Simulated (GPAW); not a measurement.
# GaSb: convergence and level of theory in optics

How far do the settings move the optical read-outs of GaSb? The cell comes from an older database entry, whose edges can differ from later determinations, mostly by under a per cent.

Main program and level: GPAW 26.7.0; DFT, PBE, plane-wave PAW (GPAW data sets), scalar-relativistic, RPA, optical limit.

The database entry behind the starting cell differs from later determinations by our own check (about 0.4 % long), so it need not match the best structure at ambient conditions.

### 1. Starting point

The structure is cubic, space group F-43m (No. 216). Conventional cell: a = 6.118 Å, b = 6.118 Å, c = 6.118 Å, α = 90.00°, β = 90.00°, γ = 90.00°. Nearest to Sb lie 4 Ga at 2.65 Å. Nearest to Ga lie 4 Sb at 2.65 Å. Farther neighbours are not listed.

### 2. Ground state

The self-consistent density comes first; it also tells whether there is a gap, which decides the occupations and the need for a Drude term.

This step: DFT, PBE, plane-wave PAW (GPAW data sets), scalar-relativistic, ground state (GPAW 26.7.0).

Contents of gs.py:

```python
from ase import Atoms
from ase.dft.bandgap import bandgap
from gpaw import GPAW, PW, FermiDirac

atoms = Atoms(['Sb', 'Ga'],
              cell=[[0.00000000, 3.05900000, 3.05900000],
                    [3.05900000, 0.00000000, 3.05900000],
                    [3.05900000, 3.05900000, 0.00000000]],
              scaled_positions=[[0.75000000, 0.75000000, 0.75000000],
                                [0.00000000, 0.00000000, 0.00000000]],
              pbc=[True, True, True])
atoms.calc = GPAW(mode=PW(450), xc='PBE', kpts={'size': (6, 6, 6), 'gamma': True},
                  occupations=FermiDirac(0.05), maxiter=150, txt='gs.txt')
print('energy (eV)', atoms.get_potential_energy())
print('Fermi level (eV)', atoms.calc.get_fermi_level())
print('valence electrons', atoms.calc.get_number_of_electrons())
print('gap (eV)', bandgap(atoms.calc, output=None)[0])
print('direct gap (eV)', bandgap(atoms.calc, direct=True, output=None)[0])
atoms.calc.write('gs.gpw')
```

Command:

```console
> OMP_NUM_THREADS=1 python gs.py
```

Numbers of over 12 decimals in the logs are rounded to 6 here.

Output:

```text
__  _  _
 | _ |_)|_||  |
 |__||  | ||/\| - 26.7.0

Versions:
  Python: 3.12.14
  ASE:    3.29.0
  Numpy:  2.5.5
  Scipy:  1.18.1
  Libxc:  7.0.0

Input parameters:
  mode=PW(ecut=450.000000),
  kpts=MonkhorstPack(size=(6, 6, 6), gamma=True),
  maxiter=150,
  occupations=Occupations(name='fermi-dirac', width=0.05, fixmagmom=False),
  xc=XC(name='PBE')

Diagonalizing LCAO Hamiltonian
Converting LCAO to pw mode

[...]
|          1 |       -23.849 |     2.000 |
|          2 |       -23.849 |     2.000 |
[...]
|         11 |         7.701 |     0.000 |
|         12 |         7.701 |     0.000 |

Gap: 0.089 eV
Transition (v -> c):
  (s=0, k=0, n=8, [0.00, 0.00, 0.00]) -> (s=0, k=0, n=9, [0.00, 0.00, 0.00])
No difference between direct/indirect transitions

--- standard output ---
energy (eV) -7.579275
Fermi level (eV) 4.970558
valence electrons 18.0
gap (eV) 0.088631
direct gap (eV) 0.088631
[key lines of the parts left out:]
Converged in 9 steps
Free energy:      -7.579748
dipole moment: (-11.037034, -11.037034, -11.037034)  # |e|*Ang
```

Run time: 6.3 s. Hardware: 1 thread of Arm Neoverse V2, shared host; peak memory 0.14 GiB.

Read-outs, printed or worked out from the files:

- energy: -7.579 eV
- Fermi energy: 4.971 eV
- electrons: 18

The gap, 0.09 eV, is so small that the occupations stay smeared, and the carriers that the smearing makes get a Drude term.

### 3. Bands for the response

At the fixed density, many empty bands are solved on the mesh of the response, since the spectrum sums over them.

This step: DFT, PBE, plane-wave PAW (GPAW data sets), scalar-relativistic, bands at fixed density (GPAW 26.7.0).

Contents of nscf.py:

```python
from ase.dft.bandgap import bandgap
from gpaw import GPAW, FermiDirac

calc = GPAW('gs.gpw').fixed_density(kpts={'size': (12, 12, 12), 'gamma': True}, nbands=27, convergence={'bands': 21},
                                    occupations=FermiDirac(0.05), txt='nscf.txt')
print('gap (eV)', bandgap(calc, output=None)[0])
print('direct gap (eV)', bandgap(calc, direct=True, output=None)[0])
calc.write('full.gpw', mode='all')
```

Command:

```console
> OMP_NUM_THREADS=1 python nscf.py
```

Output:

```text
Diagonalizing LCAO Hamiltonian
Converting LCAO to pw mode
convergence criteria:
- Maximum integral of absolute [eigenst]ate change: 4e-08 eV^2 / valence electron
maximum number of iterations: 150

SCF iterations
|iter     |      energy | eigst |  dens |
|iter:   1||             | +2.56 |       |
|iter:   2||             | +1.09 |       |
|iter:   3||             | -0.24 |       |
[...]
|iter:   7||             | -5.94 |       |
|iter:   8||             | -7.25 |       |
|iter:   9||             | -7.81c|       |
SCF steps: 9
  __  _  _
 | _ |_)|_||  |
 |__||  | ||/\| - 26.7.0

Versions:
  Python: 3.12.14
  ASE:    3.29.0
  Numpy:  2.5.5
  Scipy:  1.18.1
  Libxc:  7.0.0

Input parameters:
  mode=PW(ecut=450.000000),
  convergence={'bands': 21},
  gpts=array([24, 24, 24]),
  kpts=MonkhorstPack(size=(12, 12, 12), gamma=True),
  maxiter=150,
  nbands=27,
  occupations=Occupations(name='fermi-dirac', width=0.05, fixmagmom=False),
  parallel={},
  xc=XC(name='PBE')

--- standard output ---
gap (eV) 0.088631
direct gap (eV) 0.088631
```

Wall time 39 s (1 thread); peak memory 0.2 GiB.

### 4. Dielectric function, RPA

Local fields let the induced charge screen the field inside the cell, which as a rule lowers ε, most along directions where the density is uneven.

This step: DFT, PBE, plane-wave PAW (GPAW data sets), scalar-relativistic, RPA, optical limit (GPAW 26.7.0).

Contents of df.py:

```python
from gpaw.response.df import DielectricFunction

df = DielectricFunction('full.gpw', frequencies={'type': 'nonlinear', 'domega0': 0.03, 'omega2': 8},
                        ecut=50,
                        eta=0.2,
                        nbands=21,
                        rate=0.1,
                        txt='df.txt')
for direction in ['x']:
    df.get_dielectric_function(xc='RPA', direction=direction, filename=f'df_{direction}.csv')
```

Command:

```console
> OMP_NUM_THREADS=1 python df.py
```

Output:

```text
Using integrator: PointIntegrator
NonLinearFrequencyDescriptor(from 0.000 to 50.231 eV, 466 points)
Nonperiodic BCs:  [False False False]
Using integrator: PointIntegrator
NonLinearFrequencyDescriptor(from 0.000 to 50.231 eV, 466 points)
Nonperiodic BCs:  [False False False]
Using integrator: PointIntegrator

Calculating chi0 body with:
    Ground state adapter containing:
    Number of spins: 1
    Number of kpoints: 1728
    Number of irreducible kpoints: 72
    Number of completely occupied states: 6
    Number of partially occupied states: 10

[...]
Integral kind: spectral function wings

Calculating drude chi0 with:
    Number of frequency points:466
    Plasma frequency decay rate: 0.1 eV

    Ground state adapter containing:
    Number of spins: 1
    Number of kpoints: 1728
    Number of irreducible kpoints: 72
    Number of completely occupied states: 6
    Number of partially occupied states: 10

Symmetries of q_c:
    Direct symmetries (Uq -> q): 24
    Indirect symmetries (TUq -> q): 24
In total 48 allowed symmetries.

72 groups of equivalent kpoints. 95.833333% reduction.

Integral kind: intraband
Plasma frequency:
[[0.21+0.j 0.  -0.j 0.  -0.j]
 [0.  +0.j 0.21+0.j 0.  -0.j]
 [0.  -0.j 0.  -0.j 0.21+0.j]]
```

Run time: 10 s. Hardware: 1 thread; peak memory 0.3 GiB.

Sum at mesh points, not converged in k. Table of Im ε, E ∥ x by photon energy; read off at these points:

photon energy (eV), Im ε, E ∥ x and a bar:
```
    0.500        6.0 ##########
    0.750        4.0 ######
    1.000        6.6 ###########
    1.250        8.1 #############
    1.500       15.4 ##########################
    1.556       16.2 ###########################
    1.750       13.3 ######################
    2.000       11.6 ###################
    2.250       11.9 ####################
    2.500       12.1 ####################
    2.750       11.5 ###################
    3.000       14.2 ########################
    3.250       16.9 ############################
    3.500       17.7 ##############################
    3.552       17.8 ##############################
    3.750       16.0 ###########################
    4.000       15.2 #########################
    4.250       14.2 ########################
    4.500       10.8 ##################
    4.750        9.0 ###############
    5.000        8.0 #############
    5.250        6.4 ##########
    5.500        5.8 #########
    5.750        6.2 ##########
    6.000        5.1 ########
    6.250        3.6 ######
    6.500        2.9 ####
    6.750        2.8 ####
    7.000        2.5 ####
    7.250        2.2 ###
    7.500        2.3 ###
    7.750        2.2 ###
    8.000        2.0 ###
    8.250        1.8 ###
    8.500        1.6 ##
    8.750        1.4 ##
    9.000        1.3 ##
    9.250        1.4 ##
    9.500        1.3 ##
    9.750        1.0 #
   10.000        0.9 #
   10.250        0.9 #
   10.500        0.8 #
   10.750        0.8 #
   11.000        0.7 #
   11.250        0.6 
   11.500        0.6 
   11.750        0.6 
   12.000        0.6 
   12.250        0.6 
   12.500        0.5 
   12.750        0.5 
   13.000        0.4 
   13.250        0.4 
   13.500        0.4 
   13.750        0.4 
   14.000        0.4
```

### 5. ALDA kernel

The adiabatic LDA kernel adds short-range exchange and correlation to the response; in crystals it binds no excitons.

This step: DFT, PBE, plane-wave PAW (GPAW data sets), scalar-relativistic, linear-response TDDFT with the ALDA kernel, optical limit (GPAW 26.7.0).

df.py, as its differences from that of step 4:

```diff
@@ -9,2 +9,2 @@
 for direction in ['x']:
-    df.get_dielectric_function(xc='RPA', direction=direction, filename=f'df_{direction}.csv')
+    df.get_dielectric_function(xc='ALDA', direction=direction, filename=f'df_{direction}.csv')
```

Command:

```console
> OMP_NUM_THREADS=1 python df.py
```

Output:

```text
Using integrator: PointIntegrator
NonLinearFrequencyDescriptor(from 0.000 to 50.231 eV, 466 points)
Nonperiodic BCs:  [False False False]
Using integrator: PointIntegrator
NonLinearFrequencyDescriptor(from 0.000 to 50.231 eV, 466 points)
Nonperiodic BCs:  [False False False]
Using integrator: PointIntegrator

Calculating chi0 body with:
    Ground state adapter containing:
    Number of spins: 1
    Number of kpoints: 1728
    Number of irreducible kpoints: 72
    Number of completely occupied states: 6
    Number of partially occupied states: 10

[...]
Integral kind: spectral function wings

Calculating drude chi0 with:
    Number of frequency points:466
    Plasma frequency decay rate: 0.1 eV

    Ground state adapter containing:
    Number of spins: 1
    Number of kpoints: 1728
    Number of irreducible kpoints: 72
    Number of completely occupied states: 6
    Number of partially occupied states: 10

Symmetries of q_c:
    Direct symmetries (Uq -> q): 24
    Indirect symmetries (TUq -> q): 24
In total 48 allowed symmetries.

72 groups of equivalent kpoints. 95.833333% reduction.

Integral kind: intraband
Plasma frequency:
[[0.21+0.j 0.  -0.j 0.  -0.j]
 [0.  +0.j 0.21+0.j 0.  -0.j]
 [0.  -0.j 0.  -0.j 0.21+0.j]]
```

Elapsed: 11 s, on 1 thread; peak memory 0.59 GiB.

The Im ε has structure finer than the step of the table below, so its rows give means over 0.5 eV, whole bins alone (the curve runs from 0.305 to 14.2 eV). Peaks (eV: height): base run 1.56: 16.2, 3.55: 17.8; ALDA kernel 1.56: 17.1, 3.51: 19.2.

The runs together. The Im ε by photon energy; means over each step:

```csv
photon energy (eV),base run,ALDA kernel
1.0,6.22,6.51
1.5,13.3,14.1
2.0,11.9,12.8
2.5,11.8,13.0
3.0,14.2,15.8
3.5,17.3,18.7
4.0,15.1,15.8
4.5,11.1,11.1
5.0,7.86,7.84
5.5,5.96,6.01
6.0,5.01,4.80
6.5,3.01,2.91
7.0,2.48,2.42
7.5,2.24,2.23
8.0,2.02,1.98
8.5,1.62,1.57
9.0,1.35,1.33
9.5,1.25,1.19
10.0,0.934,0.885
10.5,0.822,0.786
11.0,0.684,0.652
11.5,0.597,0.586
12.0,0.562,0.549
12.5,0.527,0.508
13.0,0.418,0.398
13.5,0.379,0.371
```

### 6. Carrier damping, 0.4 eV

The Drude term's damping is changed.

This step: DFT, PBE, plane-wave PAW (GPAW data sets), scalar-relativistic, RPA, optical limit (GPAW 26.7.0).

Contents of df.py:

```python
from gpaw.response.df import DielectricFunction

df = DielectricFunction('full.gpw', frequencies={'type': 'nonlinear', 'domega0': 0.03, 'omega2': 8},
                        ecut=50,
                        eta=0.2,
                        nbands=21,
                        rate=0.4,
                        txt='df.txt')
for direction in ['x']:
    df.get_dielectric_function(xc='RPA', direction=direction, filename=f'df_{direction}.csv')
```

Command:

```console
> OMP_NUM_THREADS=1 python df.py
```

Output:

```text
Using integrator: PointIntegrator
NonLinearFrequencyDescriptor(from 0.000 to 50.231 eV, 466 points)
Nonperiodic BCs:  [False False False]
Using integrator: PointIntegrator
NonLinearFrequencyDescriptor(from 0.000 to 50.231 eV, 466 points)
Nonperiodic BCs:  [False False False]
Using integrator: PointIntegrator

Calculating chi0 body with:
    Ground state adapter containing:
    Number of spins: 1
    Number of kpoints: 1728
    Number of irreducible kpoints: 72
    Number of completely occupied states: 6
    Number of partially occupied states: 10

[...]
Integral kind: spectral function wings

Calculating drude chi0 with:
    Number of frequency points:466
    Plasma frequency decay rate: 0.4 eV

    Ground state adapter containing:
    Number of spins: 1
    Number of kpoints: 1728
    Number of irreducible kpoints: 72
    Number of completely occupied states: 6
    Number of partially occupied states: 10

Symmetries of q_c:
    Direct symmetries (Uq -> q): 24
    Indirect symmetries (TUq -> q): 24
In total 48 allowed symmetries.

72 groups of equivalent kpoints. 95.833333% reduction.

Integral kind: intraband
Plasma frequency:
[[0.21+0.j 0.  -0.j 0.  -0.j]
 [0.  +0.j 0.21+0.j 0.  -0.j]
 [0.  -0.j 0.  -0.j 0.21+0.j]]
```

The job ended after 10 s (1 thread; peak memory 0.3 GiB).

The runs together. The Im ε by photon energy; read off at these points:

```csv
photon energy (eV),base run,"carrier damping, 0.4 eV"
0.5,5.99,-
1.0,6.59,-
1.5,15.4,15.4
2.0,11.6,11.6
2.5,12.1,12.1
3.0,14.2,14.2
3.5,17.7,17.7
4.0,15.2,15.2
4.5,10.8,10.8
5.0,8.00,8.00
5.5,5.77,5.77
6.0,5.06,5.06
6.5,2.88,2.88
7.0,2.48,2.48
7.5,2.31,2.31
8.0,2.04,2.04
8.5,1.63,1.63
9.0,1.32,1.32
9.5,1.26,1.26
10.0,0.929,0.929
10.5,0.820,0.820
11.0,0.678,0.678
11.5,0.593,0.593
12.0,0.555,0.555
12.5,0.530,0.530
13.0,0.411,0.411
13.5,0.377,0.377
14.0,0.360,0.360
```

### 7. Results

What this shows: The carriers' damping of 0.1 eV is typed, not computed; it shapes the response at the lowest energies. Spin-orbit coupling is left out although heavy atoms are present. The curves end at 14 eV, about where the summed bands run out. The gap is so small that the smearing puts carriers across it; at a true gap they would be absent, and excitons are missing too. GPAW's carrier term has the form −ωp²/(ω + i·rate)², which damps like twice the rate and fails at low energy, so the curves leave the lowest energies out. In the base run the sum runs over mesh points 0.15 Å⁻¹ apart with no interpolation, so peaks are partly noise of the mesh, and the Drude plasma energy, a sum over the Fermi surface, isn't converged.

[Machine, clock and banner lines and Python warnings are left out of the logs.]

[Logs are printed without paths, hosts, clocks, repeated set-up lines and the standing remarks that a program may print on its own settings, such as how far it seeks lower states.]

[Hosts, paths, dates, database ids (printed as entryN), source tags and the programs' standing remarks are cut or masked in the printed files.]
